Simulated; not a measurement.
# Collinear magnetic orders of hypothetical GdSn2Os2

A self-consistent run ends on one state, which hangs on the start. Several orders of hypothetical GdSn2Os2 are therefore started and their energies compared.

Calculated with an electronic-structure code; LDA with U = 7.8 eV on Gd f; plane-wave spin-polarised DFT, collinear, default PAW files, relaxation of atoms and cell.

**1. The structure**

It takes space group I4/mmm (No. 139, tetragonal). Conventional cell: a = 4.310 Å, b = 4.310 Å, c = 9.915 Å, α = 90.00°, β = 90.00°, γ = 90.00°. Nearest to Gd lie 8 Os at 3.28 Å and 10 Sn at 3.32 to 3.63 Å. Nearest to Sn lie 4 Os at 2.44 Å and 1 Sn at 2.65 Å and 5 Gd at 3.32 to 3.63 Å. Nearest to Os lie 4 Sn at 2.44 Å and 4 Os at 3.05 Å and 4 Gd at 3.28 Å. invented: GdSi2Ru2 (I4/mmm) with Os for Ru, Sn for Si. Farther neighbours are not listed.

**2. A first, coarse relaxation**

Cell and atoms are relaxed together, until forces and stress fall under their thresholds.

Contents of input.yaml:

```yaml
crystal:
  lattice:
    - [-2.154927, 2.154927, 4.957331]
    - [2.154927, -2.154927, 4.957331]
    - [2.154927, 2.154927, -4.957331]
  atoms:
    - { symbol: Gd, position: [0.0, 0.0, 0.0], spin: 7.0 }
    - { symbol: Sn, position: [0.36649989, 0.36649989, 0.0] }
    - { symbol: Sn, position: [0.63350011, 0.63350011, 0.0] }
    - { symbol: Os, position: [0.25, 0.75, 0.5] }
    - { symbol: Os, position: [0.75, 0.25, 0.5] }
magnetization:
  spin_polarized: true
kpoints:
  mp_grid: { grid: [8, 8, 8] }
hamiltonian:
  xc: lda
  hubbard: { sites: [{ species: Gd, l: f, u_eff: 7.8 }] }
scf:
  occupations: { method: fermi_dirac, width: 0.05 }
  lower_state_search: "off"
relax:
  adjacent_minimum: "off"
  f_tol: 0.05
  max_steps: 40
  cell: { stress_tol: 0.5 }
```

Run with:

```bash
$ dft run input.yaml --threads 2 --pin off --max-ram 5120MiB --backend cpu --events-out ev --progress --plain --runs-dir out
```

Numbers of over 12 decimals in the logs are rounded to 6 here.

Log:

```text
Gd: projections on atomic orbitals take those of the free atom [Kr 4d10] 4f7 5s2 5p6 5d1 6s2, of charge +0.00 (hamiltonian.pseudopotentials.projection_atoms); the dataset's partial waves leave at most 2.5e-4 of an orbital's norm unspanned inside its sphere
Sn: projections on atomic orbitals take those of the free atom [Kr] 4d10 5s2 5p2, of charge +0.00 (hamiltonian.pseudopotentials.projection_atoms); the dataset's partial waves leave at most 5.0e-6 of an orbital's norm unspanned inside its sphere
Os: projections on atomic orbitals take those of the free atom [Kr 4d10 4f14] 5s2 5p6 5d6 6s2, of charge +0.00 (hamiltonian.pseudopotentials.projection_atoms); the dataset's partial waves leave at most 7.8e-5 of an orbital's norm unspanned inside its sphere
Engine: dft, aarch64-unknown-linux-gnu
Pseudopotentials: kind: paw
Pseudopotential: Gd, paw, valence charge 18, recommended cutoff 420 eV (normal), Gd.paw
Pseudopotential: Sn, paw, valence charge 14, recommended cutoff 420 eV (normal), Sn.paw
Pseudopotential: Os, paw, valence charge 16, recommended cutoff 420 eV (normal), Os.paw
Functional definition: SPW92
  exchange = slater_x
  correlation = pw_c
Crystal: 5 atoms, lattice volume = 92.082 Å³
Basis set: ecut = 420 eV, 1777 PW (Γ)
Bands: 51, of which v1, the nominal top of the filled ones, is band 39 counted from 1 (38 counted from 0)
Symmetry: 16 space group operations
Space group: I4/mmm (ITA 139), of the structure as read, at distance tolerance 4.5e-5 Å
Magnetic group: BNS 139.531 (UNI 1191), of the structure as read, at distance tolerance 4.5e-5 Å
k-points: 59 of 512
Non-local potential: Gd, projectors of the file, l = 0: 3, l = 1: 2, l = 2: 2, l = 3: 3
Non-local potential: Sn, projectors of the file, l = 0: 2, l = 1: 2, l = 2: 2, l = 3: 2
Non-local potential: Os, projectors of the file, l = 0: 3, l = 1: 2, l = 2: 2, l = 3: 1
PAW form: soft (Blöchl's): semilocal exchange-correlation on the pseudo side does not see the compensation charge
PAW frozen core: Gd, regenerated for the run's functional, and the local potential with it (the file was generated under x = pbe(κ = 0.804, μ = 0.219515), c = pbe(β = 0.066725))
PAW frozen core: Sn, regenerated for the run's functional, and the local potential with it (the file was generated under x = pbe(κ = 0.804, μ = 0.219515), c = pbe(β = 0.066725))
PAW frozen core: Os, regenerated for the run's functional, and the local potential with it (the file was generated under x = pbe(κ = 0.804, μ = 0.219515), c = pbe(β = 0.066725))
PAW one-centre angular grid: Gd, 590 points (default); XC on 64 Gauss nodes
PAW one-centre angular grid: Sn, 590 points (default); XC on 64 Gauss nodes
PAW one-centre angular grid: Os, 590 points (default); XC on 64 Gauss nodes
Initial density: superposition of atomic densities (chi_scale 0.1, normalization cell, long waves kept (reshape's long-wave potential 0.00 eV rms))
Starting moments: Σ|m| = 7 μB on 1 of 5 sites
Initial wavefunctions: pseudopotential atomic-orbital guess
Functional: x = slater, c = lda
iter 1 solved again at ethr=2.84e-3 eV; its pass at ethr=3.10e-3 eV (dr2=2.21e0 eV) is discarded
SCF iter   1: F=—  HF=-43119.223281 eV  |F-HF|=—  |Δ(HF+E_count)|=         —  Δρ=1.74e-1 (↑1.53e-1 ↓1.74e-1)  dr2=2.23e0  dr2_m=2.22e1  M=7.446 μB ∫|m|=7.689 μB  β_m=1.00  ethr=2.84e-3  ⟨swp⟩=1.0  Hψ=29055  notcnv=0
preconditioner: auto → Kerker (q_TF=auto, 2.654 Å⁻¹)  [metal: Δε(μ)=0.003 eV  Ē_g=14.255 eV  σ=0.050 eV  W_gap=0.01  n_scr=32 (ndim 8)  ℏωp=30.0 eV  f_vac=0.000  D(μ)=2.80/eV (n_scr^D=14)]
spin=Collinear: Kerker preconditioning applied to the charge; magnetization (m = ρ↑ − ρ↓) channel mixes plain (no charge-response kernel on spin).
[...]
relax step   2: F+E_penalty+E_count = -43122.15755537 eV  Δ(F+E_penalty+E_count) = -8.495e-1 eV  max|allowed force component| = 9.918e-1 eV/Å  Δτ_max = 0.0679 Å  P = -3.562 GPa  Ω = 105.253 Å³  energy of the carried Pulay correction = -9.858e-3 eV  (8 SCF iters, dr2 threshold 5.00e-7 eV, accepted)
[...]
relax step   4: F+E_penalty+E_count = -43122.25271245 eV  Δ(F+E_penalty+E_count) = -2.652e-2 eV  max|allowed force component| = 1.284e-1 eV/Å  Δτ_max = 0.0277 Å  P = -0.226 GPa  Ω = 103.156 Å³  energy of the carried Pulay correction = -8.377e-3 eV  (7 SCF iters, dr2 threshold 5.00e-7 eV, accepted)
[...]
relax step   6: F+E_penalty+E_count = -43122.26651284 eV  Δ(F+E_penalty+E_count) = -1.017e-2 eV  max|allowed force component| = 2.758e-2 eV/Å  Δτ_max = 0.0000 Å  P = +0.186 GPa  Ω = 102.574 Å³  stress off target by 4.74e-1 GPa  SCF on the basis re-selected at this cell (its energy is not comparable with the rows above)  (6 SCF iters)
basis re-selected at this cell: Δ(F+E_penalty+E_count) = -1.017e-2 eV, ΔP = +0.061 GPa vs the last step (what re-selecting the basis moved, of the pressure what is left beyond the Pulay correction that the steps carried, after the strain that the cell walked since its last selection, with what the two solves' SCF thresholds leave and, on support functions, any second-order correction that the steps lacked; it is no measure of the basis error at this ecutwfc). The dense FFT grid was sized anew with the basis: this SCF ran on 45×45×45 points, the steps before it on 40×40×40, so part of this shift can come from that change (see relax.cell in the input reference). [rest of the remark cut]
SCF converged after 6 iterations
Magnetization: 7.2162 μB (42.6081 up, 35.3919 down)
Absolute magnetization: 7.3551 μB (∫|ρ↑−ρ↓|, with the PAW one-centre terms)
Spin contamination: 0.0629 ħ² per cell (⟨S²⟩ above its minimum at these occupations)
Per-site moments (μB) at R_I (Å): [(7.141995, 1.390028), (-0.00491781, 1.057140), (-0.00491781, 1.057140), (-0.020189, 1.057140), (-0.020189, 1.057140)]
Free energy (F): -43122.266513 eV
Harris-Foulkes:  -43122.266513 eV  (|F-HF|=2.33e-10)
Internal energy: -43122.235861 eV  (E = F + TS)
E sigma→0 (E₀):  -43122.251187 eV
Entropy (-TS):   -0.030652 eV (-6.130 meV/atom)
Fermi energy:    16.303322 eV
--- Per-component energies (eV) ---
  E_band       = -398.543605
  E_kinetic    = 1921.306657
  E_local      = -5761.543084  (includes V_loc(G=0)·N_el)
  E_nonlocal   = 248.284564
  E_hartree    = 2751.964615
  E_xc         = -1522.299916
  E_vxc        = -1021.470549  (∫ρ·V_xc dr)
  E_hubbard    = 0.070634  (on-site DFT+U / exact-exchange correction)
  E_vhub       = -27.210685  (the Hubbard potential's part of the band-sum identity)
  E_paw        = -31737.696721  (= ΣΔE_a)
  E_vpaw       = -1261.838485  (= ΣTr[D̂ρ^β])
  E_aug_tail   = -0.000143  (compensation charges beyond the density's cutoff)
  E_ewald      = -9025.176764
  E_core_change = 2.854298  (= ΣΔE_core)
  E_smearing   = -0.030652  (= −TS)
  E_closure    = 0.000000  (closes the sum)
  Σ components = -43122.266513   (vs F -43122.266513, Δ=0.00e0)
--- Forces (eV/Å), atoms counted from 1 ---
  atom   1  Gd     0.00000000     0.00000000    -0.00000000
  atom   2  Sn     0.00000000     0.00000000    -0.02758040
  atom   3  Sn    -0.00000000    -0.00000000     0.02758040
  atom   4  Os     0.00000000     0.00000000    -0.00000000
  atom   5  Os    -0.00000000    -0.00000000     0.00000000
  max |Σ_I F_I| component: 3.47e-18 eV/Å
--- Stress (GPa, compression-positive) ---
        0.041838       0.000000       0.000000
        0.000000       0.041838      -0.000000
        0.000000       0.000000       0.473554
  P = ⅓ Tr σ = 0.1857 GPa (1.857 kbar)
Occupation matrices written to <dir>
--- Relaxed structure (5 steps of the walk, 5 accepted, 1 SCFs on fresh bases) ---
  F+E_penalty+E_count = -43122.26651284 eV   max|allowed force component| = 2.758e-2 eV/Å   (the final SCF, on the basis selected at the relaxed cell)
  cell:  # Å, volume = 102.5741 Å³
    - [-2.184090, 2.184090, 5.375719]
    - [2.184090, -2.184090, 5.375719]
    - [2.184090, 2.184090, -5.375719]
  atoms:
    - { symbol: Gd, position: [-1.399723743261691e-19, -1.3997237432616905e-19, 0] }
    - { symbol: Sn, position: [0.374701, 0.374701, 0] }
    - { symbol: Sn, position: [0.625299, 0.625299, 0] }
    - { symbol: Os, position: [0.250000, 0.75, 0.5] }
    - { symbol: Os, position: [0.75, 0.250000, 0.5] }
```

Elapsed: 2.5 min, on 2 threads of Arm Neoverse V1, shared host; peak memory 0.97 GiB; 4.8 min of CPU time.

Step by step:

| step | energy less that of the first step (eV) | largest force component (eV/Å) | pressure (GPa) | volume (Å³) |
| --- | --- | --- | --- | --- |
| 1 | 0.0000 | 2.6129 | 25.87 | 92.08 |
| 2 | -0.8495 | 0.9918 | -3.56 | 105.25 |
| 3 | -0.9181 | 0.4219 | -1.62 | 104.76 |
| 4 | -0.9446 | 0.1284 | -0.23 | 103.16 |
| 5 | -0.9483 | 0.0246 | 0.12 | 102.57 |
| 6* | -0.9584 | 0.0276 | 0.19 | 102.57 |

Relaxation steps marked * repeat the geometry before them on a plane-wave basis chosen anew for their cell, so energy and pressure can jump there.

Forces are held to the 16 operations that the run works with; a distortion that breaks them can't arise in this run.

| conventional cell, symmetrised | before | after | change |
| --- | --- | --- | --- |
| a (Å) | 4.310 | 4.368 | +1.4 % |
| b (Å) | 4.310 | 4.368 | +1.4 % |
| c (Å) | 9.915 | 10.751 | +8.4 % |
| volume (Å³/atom) | 18.42 | 20.51 | +11.4 % |

The atoms that moved most (Å, as changes of fractional coordinates times the final cell):

| atom | dx | dy | dz | length |
| --- | --- | --- | --- | --- |
| Sn2 | 0.000 | 0.000 | 0.088 | 0.088 |
| Sn3 | 0.000 | 0.000 | -0.088 | 0.088 |

The relaxation ends with a largest force component of 0.028 eV/Å and a pressure of 0.19 GPa.

**3. Relaxing the structure**

This relaxation starts from the cell in which the run before ended, with a plane-wave basis chosen for that cell.

input.yaml, the sections that differ from step 2:

```yaml
crystal:
  lattice:
    - [-2.18408995, 2.18408995, 5.375719]
    - [2.18408995, -2.18408995, 5.375719]
    - [2.18408995, 2.18408995, -5.375719]
  atoms:
    - { symbol: Gd, position: [0.0, 0.0, 0.0], spin: 7.0 }
    - { symbol: Sn, position: [0.37470051, 0.37470051, 0.0] }
    - { symbol: Sn, position: [0.62529949, 0.62529949, 0.0] }
    - { symbol: Os, position: [0.25, 0.75, 0.5] }
    - { symbol: Os, position: [0.75, 0.25, 0.5] }
kpoints:
  mp_grid: { grid: [12, 12, 12] }
relax:
  adjacent_minimum: "off"
  f_tol: 0.01
  max_steps: 60
  cell: {}
# magnetization, hamiltonian, scf: as in step 2
```

Log:

```text
basis.fft_grid_basis auto: the FFT boxes are laid along the combinations [[1, 0, 1], [0, 1, 1], [0, 0, 1]] of the cell's own vectors, 4.368, 4.368 and 6.200 Å long. The dense box has 30×30×45 points. Along the cell's own vectors, as sized, it would have 45×45×45, 2.25 times as many. Of the 16 symmetry operations that the crystal satisfies within crystal.symmetry.tolerance (time reversal apart; of a slab, those that k [...]
[...]
Crystal: 5 atoms, lattice volume = 102.574 Å³
Basis set: ecut = 420 eV, 2065 PW (Γ), FFT grids on a1+a3, a2+a3, a3
Bands: 51, of which v1, the nominal top of the filled ones, is band 39 counted from 1 (38 counted from 0)
Symmetry: 16 space group operations
[...]
k-points: 163 of 1728
[...]
Starting moments: Σ|m| = 7 μB on 1 of 5 sites
[...]
SCF iter  16: F=-43122.267132 eV  HF=-43122.267132 eV  |F-HF|=8.85e-9  |Δ(HF+E_count)|=   2.53e-8  Δρ=2.90e-6 (↑2.90e-6 ↓2.51e-6)  dr2=1.92e-8  dr2_m=4.84e-9  M=7.183 μB ∫|m|=7.358 μB  ethr=1.28e-10  ⟨swp⟩=4.0  Hψ=50958  notcnv=0
SCF 1 converged in 16 iterations: F = -43122.267132 eV  dr2 = 1.92e-8
[...]
relax step   1: F+E_penalty+E_count = -43122.26713204 eV  Δ(F+E_penalty+E_count) = +0.000e0 eV  max|allowed force component| = 4.725e-2 eV/Å  Δτ_max = 0.0000 Å  P = +0.188 GPa  Ω = 102.574 Å³  (16 SCF iters, dr2 threshold 1.00e-7 eV, accepted)
[...]
relax step   2: F+E_penalty+E_count = -43122.26671612 eV  Δ(F+E_penalty+E_count) = +4.159e-4 eV  max|allowed force component| = 6.914e-2 eV/Å  Δτ_max = 0.0055 Å  P = -0.215 GPa  Ω = 102.973 Å³  energy of the carried Pulay correction = -2.228e-4 eV  (5 SCF iters, dr2 threshold 2.94e-7 eV, rejected (line search))
[...]
relax step   4: F+E_penalty+E_count = -43122.26736776 eV  Δ(F+E_penalty+E_count) = -9.185e-5 eV  max|allowed force component| = 9.196e-4 eV/Å  Δτ_max = 0.0000 Å  P = -0.012 GPa  Ω = 102.758 Å³  stress off target by 1.46e-2 GPa  SCF on the basis re-selected at this cell (its energy is not comparable with the rows above)  (4 SCF iters)
[...]
SCF converged after 4 iterations
Magnetization: 7.1837 μB (42.5919 up, 35.4081 down)
Absolute magnetization: 7.3596 μB (∫|ρ↑−ρ↓|, with the PAW one-centre terms)
[...]
Per-site moments (μB) at R_I (Å): [(7.138331, 1.391032), (-0.00553013, 1.057245), (-0.00553013, 1.057245), (-0.027620, 1.057245), (-0.027620, 1.057245)]
Free energy (F): -43122.267368 eV
[...]
Internal energy: -43122.237579 eV  (E = F + TS)
E sigma→0 (E₀):  -43122.252474 eV
Entropy (-TS):   -0.029788 eV (-5.958 meV/atom)
Fermi energy:    16.259438 eV
[...]
--- Forces (eV/Å), atoms counted from 1 ---
  atom   1  Gd     0.00000000     0.00000000     0.00000000
  atom   2  Sn    -0.00000000    -0.00000000    -0.00091959
  atom   3  Sn    -0.00000000    -0.00000000     0.00091959
  atom   4  Os     0.00000000     0.00000000     0.00000000
  atom   5  Os     0.00000000     0.00000000     0.00000000
  max |Σ_I F_I| component: 8.02e-18 eV/Å
--- Stress (GPa, compression-positive) ---
       -0.014631      -0.000000      -0.000000
       -0.000000      -0.014631       0.000000
        0.000000       0.000000      -0.007550
  P = ⅓ Tr σ = -0.0123 GPa (-0.123 kbar)
Occupation matrices written to <dir>
--- Relaxed structure (3 steps of the walk, 2 accepted, 1 SCFs on fresh bases) ---
[...]
cell:  # Å, volume = 102.7581 Å³
    - [-2.184816, 2.184816, 5.381787]
    - [2.184816, -2.184816, 5.381787]
    - [2.184816, 2.184816, -5.381787]
  atoms:
    - { symbol: Gd, position: [0, 0, 0] }
    - { symbol: Sn, position: [0.374495, 0.374495, 0] }
    - { symbol: Sn, position: [0.625505, 0.625505, 0] }
    - { symbol: Os, position: [0.250000, 0.750000, 0.500000] }
    - { symbol: Os, position: [0.750000, 0.250000, 0.500000] }
```

Elapsed: 4.1 min, on 2 threads; peak memory 1.8 GiB.

Step by step:

| step | energy less that of the first step (eV) | largest force component (eV/Å) | pressure (GPa) | volume (Å³) |
| --- | --- | --- | --- | --- |
| 1 | 0.0000 | 0.0473 | 0.19 | 102.57 |
| 2 | 0.0004 | 0.0691 | -0.22 | 102.97 |
| 3 | -0.0001 | 0.0009 | -0.01 | 102.76 |
| 4* | -0.0002 | 0.0009 | -0.01 | 102.76 |

Relaxation steps marked * repeat the geometry before them on a plane-wave basis chosen anew for their cell, so energy and pressure can jump there. Relaxation step 2 was tried and not accepted.

Forces are held to the 16 operations that the run works with; a distortion that breaks them can't arise in this run.

| conventional cell, symmetrised | before | after | change |
| --- | --- | --- | --- |
| a (Å) | 4.368 | 4.370 | +0.0 % |
| b (Å) | 4.368 | 4.370 | +0.0 % |
| c (Å) | 10.751 | 10.764 | +0.1 % |
| volume (Å³/atom) | 20.51 | 20.55 | +0.2 % |

Final coordinates:

```xyz
5
Lattice="-2.1848 2.1848 5.3818 2.1848 -2.1848 5.3818 2.1848 2.1848 -5.3818" Properties=species:S:1:pos:R:3 pbc="T T T"
Gd    0.0000    0.0000    0.0000
Sn    0.0000    0.0000    4.0309
Sn    0.0000    0.0000    6.7327
Os    2.1848    0.0000    2.6909
Os    0.0000    2.1848    2.6909
```

**4. Run 1 (ferro +)**

The first start has every moment pointing the same way.

input.yaml, the sections that differ from step 3:

```yaml
crystal:
  lattice:
    - [-2.18481617, 2.18481617, 5.38178661]
    - [2.18481617, -2.18481617, 5.38178661]
    - [2.18481617, 2.18481617, -5.38178661]
  atoms:
    - { symbol: Gd, position: [0.0, 0.0, 0.0], spin: 7.0 }
    - { symbol: Sn, position: [0.37449531, 0.37449531, 0.0] }
    - { symbol: Sn, position: [0.62550469, 0.62550469, 0.0] }
    - { symbol: Os, position: [0.25, 0.75, 0.5] }
    - { symbol: Os, position: [0.75, 0.25, 0.5] }
checkpoint:
  write: ground.run
  compress: false
  write_wavefunctions: false
  write_every: 100000
# magnetization, kpoints, hamiltonian, scf: as in step 3
# relax: removed
```

Log:

```text
[...]
Crystal: 5 atoms, lattice volume = 102.758 Å³
Basis set: ecut = 420 eV, 2065 PW (Γ), FFT grids on a1+a3, a2+a3, a3
Bands: 51, of which v1, the nominal top of the filled ones, is band 39 counted from 1 (38 counted from 0)
Symmetry: 16 space group operations
[...]
k-points: 163 of 1728
[...]
Starting moments: Σ|m| = 7 μB on 1 of 5 sites
[...]
SCF iter  17: F=-43122.267368 eV  HF=-43122.267368 eV  |F-HF|=5.97e-10  |Δ(HF+E_count)|=   2.02e-9  Δρ=6.72e-7 (↑4.59e-7 ↓6.72e-7)  dr2=1.13e-9  dr2_m=1.75e-10  M=7.184 μB ∫|m|=7.360 μB  ethr=2.48e-11  ⟨swp⟩=1.3  Hψ=45184  notcnv=0
SCF 1 converged in 17 iterations: F = -43122.267368 eV  dr2 = 1.13e-9
[...]
SCF converged after 17 iterations
an eigenvalue changed by more than its tolerance at an iteration that met the thresholds in force, so the SCF went on 1 time: the last check found none over its tolerance
Magnetization: 7.1837 μB (42.5919 up, 35.4081 down)
Absolute magnetization: 7.3596 μB (∫|ρ↑−ρ↓|, with the PAW one-centre terms)
[...]
Per-site moments (μB) at R_I (Å): [(7.138332, 1.391032), (-0.0055298, 1.057245), (-0.0055298, 1.057245), (-0.027630, 1.057245), (-0.027630, 1.057245)]
Free energy (F): -43122.267368 eV
[...]
Internal energy: -43122.237579 eV  (E = F + TS)
E sigma→0 (E₀):  -43122.252474 eV
Entropy (-TS):   -0.029788 eV (-5.958 meV/atom)
Fermi energy:    16.259442 eV
[...]
Occupation matrices written to <dir>
```

It took 1.7 min on 2 threads; peak memory 1.5 GiB.

Site moment by atom:

| atom | site moment (μB) |
| --- | --- |
| Gd1 | 7.14 |
| Sn2 | -0.01 |
| Sn3 | -0.01 |
| Os4 | -0.03 |
| Os5 | -0.03 |

The run ends ferromagnetic, with moments up to 7.14 μB.

[end of part 1 of 2]

[Logs and program files are shortened in this print: banners, set-up blocks, solver, clock and traceback lines can be left out without a mark of their own.]

[Logs are printed without paths, hosts, clocks, repeated set-up lines and the standing remarks that a program may print on its own settings, such as how far it seeks lower states.]

[Hosts, paths, dates, database ids (printed as entryN), source tags and the programs' standing remarks are cut or masked in the printed files.]

[Where a cell is said to come from a database of computed structures, the database is the Materials Project.]
